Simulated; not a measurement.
# TiSe2 (model structure) sheet: optical absorption, part 2 of 2

Wanted: the polarisability per area and the absorbance of a TiSe2 (model structure) sheet. The structure is a model built here, which may or may not match a known phase.

DFT, PBE, plane-wave PAW, default files, scalar-relativistic, independent-particle optical response without local fields.

So far: The structure; Relaxation.

## (3) Ground state and bands

First the ground state: is it a metal or has it a gap?

This step: DFT, PBE, plane-wave PAW, default files, scalar-relativistic, ground state.

The cell differs from the one that the last finished run ended in (c 30.123 → 18.100 Å).

File input.yaml:

```yaml
crystal:
  lattice:
    - [3.540217063, -2.9e-09, 0.0]
    - [1.770108534, 3.06591791, 0.0]
    - [0.0, 0.0, 18.1]
  atoms:
    - { symbol: Se, position: [0.0, 0.0, 0.5854994763] }
    - { symbol: Se, position: [0.6666666667, 0.6666666667, 0.4145005237] }
    - { symbol: Ti, position: [0.3333333333, 0.3333333333, 0.5] }
kpoints:
  mp_grid: { grid: [9, 9, 1] }
  band_path:
    path:
      - [0.0, 0.0, 0.0]
      - [0.0, -0.5, 0.0]
      - [0.33333333, -0.33333333, 0.0]
      - [0.0, 0.0, 0.0]
    npoints: 20
scf:
  occupations: { method: fermi_dirac, width: 0.05 }
  n_extra_bands: 7
hamiltonian:
  xc: pbe
  pseudopotentials: { kind: paw }
output:
  forces: true
  stress: true
  populations: true
  write_bands: true
  write_density: true
  write_potential: true
  elf: true
  volumetric_format: npy
```

The run is started by

```
$ dft run input.yaml --threads 4 --pin off --max-ram 8192MiB --backend cpu --events-out ev --progress --plain --runs-dir out
```

Numbers of over 12 decimals in the logs are rounded to 6 here.

The log of the run:

```text
[...]
Crystal: 3 atoms, lattice volume = 196.458 Å³
Basis set: ecut = 420 eV, 3775 PW (Γ), exchange–correlation on 48×48×250 points (8 copies of the dense FFT grid, shifted against one another)
Bands: 29, of which v1, the nominal top of the filled ones, is band 22 counted from 1 (21 counted from 0)
Symmetry: 12 space group operations
[...]
k-points: 12 of 81
[...]
SCF iter   1: F=—  HF=-13441.193662 eV  |F-HF|=—  |Δ(HF+E_count)|=         —  Δρ=1.34e-3  dr2=6.22e-3  ethr=1.77e-3  ⟨swp⟩=8.4  Hψ=1709  notcnv=0
[...]
SCF iter   6: F=-13441.194191 eV  HF=-13441.194191 eV  |F-HF|=5.66e-8  |Δ(HF+E_count)|=   1.44e-7  Δρ=6.08e-6  dr2=9.45e-8  ethr=2.27e-10  ⟨swp⟩=16.4  Hψ=2639  notcnv=0
SCF 1 converged in 6 iterations: F = -13441.194191 eV  dr2 = 9.45e-8
[...]
NSCF: frozen V_eff on 61 k-points
WARN: The input density's exchange-correlation potential varies sharply where the density is thin. Do not read a vacuum level from v_tot or v_xc, or from such a field of the output density. On a cell that repeats whose density bears no net charge and no dipole along the vacuum's axis use v_es (v_loc + v_h of the components); under efield.dipole_correction with no amplitude use v_es + v_field, which holds any external [...]
SCF converged after 6 iterations
Free energy (F): -13441.194191 eV
[...]
Internal energy: -13441.187599 eV  (E = F + TS)
E sigma→0 (E₀):  -13441.190895 eV
Entropy (-TS):   -0.006592 eV (-2.197 meV/atom)
Fermi energy:    -0.430584 eV
[...]
--- Forces (eV/Å), atoms counted from 1 ---
  atom   1  Se     0.00000000    -0.00000000     0.00047504
  atom   2  Se    -0.00000000     0.00000000    -0.00047504
  atom   3  Ti    -0.00000000    -0.00000000     0.00000000
  max |Σ_I F_I| component: 4.63e-18 eV/Å
--- Stress (GPa, compression-positive) ---
        0.011462       0.000000       0.000000
        0.000000       0.011462      -0.000000
        0.000000      -0.000000       0.001219
  P = ⅓ Tr σ = 0.0080 GPa (0.080 kbar)
--- Band table (eV; the first three rows and the last of 12) ---
  k-point 0: bands = [... 18 lower, -2.5669, -1.7819, 0.0666, 0.0666, 0.0823, 0.0823, 0.4284, 3.0894, ... 3 higher]
  k-point 1: bands = [... 18 lower, -2.5340, -1.4389, -1.1516, -0.6200, 0.1759, 0.6972, 0.8128, 2.5068, ... 3 higher]
  k-point 2: bands = [... 18 lower, -2.7355, -2.4926, -1.3412, -1.1652, -0.0305, 1.0156, 1.0893, 2.1116, ... 3 higher]
  k-point 11: bands = [... 18 lower, -4.2902, -3.0324, -2.6367, -2.6367, 0.7284, 1.0427, 1.0427, 2.5007, ... 3 higher]
--- Löwdin populations: 3 sites ---
  site symbol       q [e]
     0     Se     16.2939
     1     Se     16.2939
     2     Ti     11.2577
  spilling = 0.003512 (of n_electrons = 44.000000)
```

Elapsed: 3.6 s, on 4 threads of AMD EPYC 7R13 (Zen 3), shared host; peak memory 0.61 GiB.

Reading the cycles: dr2 is the Hartree energy of the density residual (eV), the measure of convergence; HF is the Harris–Foulkes estimate of the energy, which meets the free energy F at convergence.

Read-outs, printed or worked out from the files:

| Property | Result |
| --- | --- |
| free energy | -13441.1942 eV |
| Fermi energy | -0.4306 eV |
| electrons | 44 |
| symmetry operations | 12 |
| gap on the path | 0 eV |

There are states at the Fermi level within the smearing, so the occupations stay smeared and the carriers get a Drude term.

Electronic bands along the path, in eV, zero at the Fermi level; # counts the bands kept:

| point | #3 | #4 | #5 | #6 | #7 | #8 | #9 | #10 |
| --- | --- | --- | --- | --- | --- | --- | --- | --- |
| Γ | -2.14 | -1.35 | 0.50 | 0.50 | 0.51 | 0.51 | 0.86 | 3.52 |
| halfway | -2.65 | -2.07 | -0.99 | -0.83 | 0.33 | 1.47 | 1.56 | 2.60 |
| M | -2.60 | -2.25 | -1.83 | -1.02 | 0.02 | 1.38 | 1.75 | 3.40 |
| halfway | -2.68 | -2.50 | -2.15 | -1.92 | 0.73 | 1.45 | 1.62 | 2.81 |
| K | -3.86 | -2.60 | -2.21 | -2.21 | 1.16 | 1.47 | 1.47 | 2.93 |
| halfway | -2.92 | -2.08 | -1.73 | -0.98 | 0.72 | 1.26 | 1.69 | 2.60 |
| Γ | -2.14 | -1.35 | 0.50 | 0.50 | 0.51 | 0.51 | 0.86 | 3.52 |

Electrostatic potential energy in the ca plane at fractional y = 0.000, with atoms of Se within 0.2 Å of it. With pseudopotentials it is smooth inside the atoms' cores, unlike the true potential.

Values in eV, 5 rows by 16 columns, each cell a mean:
```
  5   5   5   5   5   5   3   2  -5 -12  -2   5   5   5   5   5
  5   5   5   5   5   4   0  -2  -3  -3   3   5   5   5   5   5
  5   5   5   5   5   4  -4  -5  -5   2   4   5   5   5   5   5
  5   5   5   5   5   4   1   0  -3  -7   2   5   5   5   5   5
  5   5   5   5   5   5   4   3  -5 -10  -3   5   5   5   5   5
```
Atoms in or near the plane, at fractional coordinates: Se at (0.59, 0.00).

Valence density in the ca plane at fractional y = 0.000, with atoms of Se within 0.2 Å of it. It is the smooth field of the valence electrons, not physical close to the nuclei.

Ten steps, logarithmic in the rise over the least value, from '0' (0 e/Å³) to '9' (24 e/Å³), each cell a mean:
```
00000000000000000000001258852000000000000000
00000000000000000011001124421000000000000000
00000000000000000111111111110000000000000000
00000000000000001222211111000000000000000000
00000000000000001122111111100000000000000000
00000000000000000111111122210000000000000000
00000000000000000000001236631000000000000000
00000000000000000000001259952000000000000000
```
Atoms in or near the plane, at fractional coordinates: Se at (0.59, 0.00).

## (4) Spectrum

With the density converged, the vertical transitions are summed over the zone.

This step: DFT, PBE, plane-wave PAW, default files, scalar-relativistic, independent-particle optical response without local fields.

input.yaml, the sections that differ from step 3:

```yaml
kpoints:
  mp_grid: { grid: [11, 11, 1] }
scf:
  occupations: { method: fermi_dirac, width: 0.1 }
output:
  optics:
    e_range: [0, 12]
    de: 0.05
    sigma: 0.1
    drude_damping: 0.03
    nscf_kmesh: { grid: [21, 21, 1] }
    bands: { spectra_wanted_up_to: 12 }
# crystal, hamiltonian: as in step 3
```

The log of the run:

```text
[...]
Crystal: 3 atoms, lattice volume = 196.458 Å³
Basis set: ecut = 420 eV, 3775 PW (Γ)
Bands: 27, of which v1, the nominal top of the filled ones, is band 22 counted from 1 (21 counted from 0)
Symmetry: 12 space group operations
[...]
k-points: 16 of 121
[...]
SCF iter   1: F=—  HF=-13441.201839 eV  |F-HF|=—  |Δ(HF+E_count)|=         —  Δρ=1.15e-3  dr2=3.87e-3  ethr=1.77e-3  ⟨swp⟩=7.4  Hψ=1960  notcnv=0
[...]
SCF iter   9: F=-13441.202684 eV  HF=-13441.202684 eV  |F-HF|=4.55e-11  |Δ(HF+E_count)|=  4.04e-10  Δρ=4.06e-8  dr2=2.11e-12  ethr=1.00e-12  ⟨swp⟩=4.4  Hψ=1227  notcnv=0
SCF 1 converged in 9 iterations: F = -13441.202684 eV  dr2 = 2.11e-12
[...]
WARN: output.optics: on 9 of the rows wanted, those up to 12.000 eV, the energy-loss function is not bounded in the bands left out, and is left empty along some axis. In full: what the bands over the 60 summed would add to eps1, eps2 and the energy-loss function is held between a lower and an upper bound (6 Lanczos steps). eps1, eps2 and their loss function (loss_summed_bands) are given on every row as the summed ban [...]
SCF converged after 9 iterations
Free energy (F): -13441.202684 eV
[...]
Internal energy: -13441.176861 eV  (E = F + TS)
E sigma→0 (E₀):  -13441.189772 eV
Entropy (-TS):   -0.025824 eV (-8.608 meV/atom)
Fermi energy:    -0.443631 eV
[...]
--- Band table (eV; the first three rows and the last of 16) ---
  k-point 0: bands = [... 18 lower, -2.5682, -1.7854, 0.0715, 0.0715, 0.0767, 0.0767, 0.4332, 3.0895, ... 1 higher]
  k-point 1: bands = [... 18 lower, -2.5451, -1.5131, -0.8815, -0.5000, 0.1995, 0.6010, 0.7444, 2.6524, ... 1 higher]
  k-point 2: bands = [... 18 lower, -2.5019, -2.1780, -1.3010, -0.9987, 0.0653, 0.9462, 1.0126, 2.1446, ... 1 higher]
  k-point 15: bands = [... 18 lower, -3.8981, -3.0314, -2.6554, -2.5788, 0.6689, 1.0534, 1.0717, 2.3253, ... 1 higher]
```

Elapsed: 44 s, on 4 threads; peak memory 1.6 GiB.

This step gave:

- strongest absorbance peak: 1.175 eV
- peak absorbance: 18.43 %
- bands summed: 60
- spectra valid up to: 18.41 eV
- program's estimate of the k-sum error in Im epsilon: 0.33 %
- electrons in the f-sum: 19.07

The absorbance of the free sheet, E ∥ x or y has structure finer than the step of the table below, so its rows give means over 0.5 eV, whole bins alone (the curve runs from 0.3 to 12 eV). Peaks (eV: height): 1.20: 18.2, 3.60: 17.6, 4.70: 13.2, 5.30: 10.1, 7.45: 8.48, 9.50: 15.8, 11.85: 10.8.

The absorbance of the free sheet, E ∥ x or y by photon energy; means over each step:

| photon energy (eV) | absorbance of the free sheet, E ∥ x or y (%) |
| --- | --- |
| 1.0 | 10.2 |
| 1.5 | 7.26 |
| 2.0 | 3.13 |
| 2.5 | 5.49 |
| 3.0 | 6.18 |
| 3.5 | 14.1 |
| 4.0 | 12.0 |
| 4.5 | 12.2 |
| 5.0 | 9.29 |
| 5.5 | 6.99 |
| 6.0 | 4.22 |
| 6.5 | 2.84 |
| 7.0 | 4.26 |
| 7.5 | 7.55 |
| 8.0 | 8.48 |
| 8.5 | 9.80 |
| 9.0 | 12.1 |
| 9.5 | 14.2 |
| 10.0 | 12.9 |
| 10.5 | 10.9 |
| 11.0 | 9.82 |
| 11.5 | 8.43 |

The Im polarisability per area, E ∥ x or y has structure finer than the step of the table below, so its rows give means over 0.5 eV, whole bins alone (the curve runs from 0.3 to 12 eV). Peaks (eV: height): 1.15: 30.7, 3.55: 9.50.

Table of Im polarisability per area, E ∥ x or y by photon energy; means over each step:

photon energy (eV), Im polarisability per area, E ∥ x or y (Å) and a bar:
```
      1.0       17.6 ##############################
      1.5        8.9 ###############
      2.0        2.6 ###
      2.5        3.6 #####
      3.0        3.4 #####
      3.5        7.4 ############
      4.0        5.4 ########
      4.5        4.9 #######
      5.0        3.3 #####
      5.5        2.2 ###
      6.0        1.2 #
      6.5        0.7 
      7.0        1.0 #
      7.5        1.7 ##
      8.0        1.8 ##
      8.5        2.0 ##
      9.0        2.4 ###
      9.5        2.8 ####
     10.0        2.4 ###
     10.5        1.9 ##
     11.0        1.6 ##
     11.5        1.3 #
```

The Re polarisability per area, E ∥ x or y by photon energy:

photon energy (eV), Re polarisability per area, E ∥ x or y (Å) and a bar from the least value:
```
     0.50       -2.4 ########
     0.75        8.5 #####################
     1.00       15.9 ##############################
     1.25       -9.5 
     1.50       -7.1 ###
     1.75       -3.0 ########
     2.00       -0.4 ###########
     2.25        1.7 #############
     2.50        1.9 #############
     2.75        1.6 #############
     3.00        3.0 ###############
     3.25        3.8 ################
     3.50        3.8 ################
     3.75       -1.3 ##########
     4.00       -0.9 ##########
     4.25       -0.8 ##########
     4.50       -1.3 ##########
     4.75       -2.4 ########
     5.00       -2.4 ########
     5.25       -1.5 #########
     5.50       -2.4 ########
     5.75       -1.7 #########
     6.00       -1.4 ##########
     6.25       -1.0 ##########
     6.50       -0.6 ###########
     6.75        0.1 ###########
     7.00        0.5 ############
     7.25        0.9 ############
     7.50        0.2 ###########
     7.75        0.3 ############
     8.00        0.6 ############
     8.25        0.3 ############
     8.50        0.4 ############
     8.75        0.4 ############
     9.00        0.1 ###########
     9.25        0.1 ###########
     9.50       -0.3 ###########
     9.75       -0.9 ##########
    10.00       -0.9 ##########
    10.25       -1.2 ##########
    10.50       -1.3 ##########
    10.75       -1.1 ##########
    11.00       -1.1 ##########
    11.25       -1.2 ##########
    11.50       -1.2 ##########
    11.75       -0.7 ##########
    12.00       -1.2 ##########
```

## (5) What came out

| Quantity | Value |
| --- | --- |
| gap on the path | 0 eV |
| strongest absorbance peak | 1.18 eV |
| peak absorbance | 18.4 % |

What this shows: At this level (PBE, independent particles) the TiSe2 sheet is metallic or nearly so and absorbs 3.2 % of green light at normal incidence. In the base run the highest peak of the absorbance, the carriers’ rise at the lowest energies apart, is 18.4 % of normally incident light, at 1.18 eV (E ∥ x, up to 12 eV). The carriers' damping of 0.03 eV is typed, not computed; it shapes the response at the lowest energies. The run has no spin polarisation; magnetic order or correlation, untested here, could change the spectrum. In the base run the cell is 18.1 Å high, and the in-plane polarisability is (ε − 1) times that height over 4π; a run in another cell uses its own height. The Fermi-Dirac width of 0.1 eV acts as an electron temperature of 1200 K in the carriers' term.

[Logs are printed without paths, hosts, clocks, repeated set-up lines and the standing remarks that a program may print on its own settings, such as how far it seeks lower states.]

[Hosts, paths, dates, database ids (printed as entryN), source tags and the programs' standing remarks are cut or masked in the printed files.]
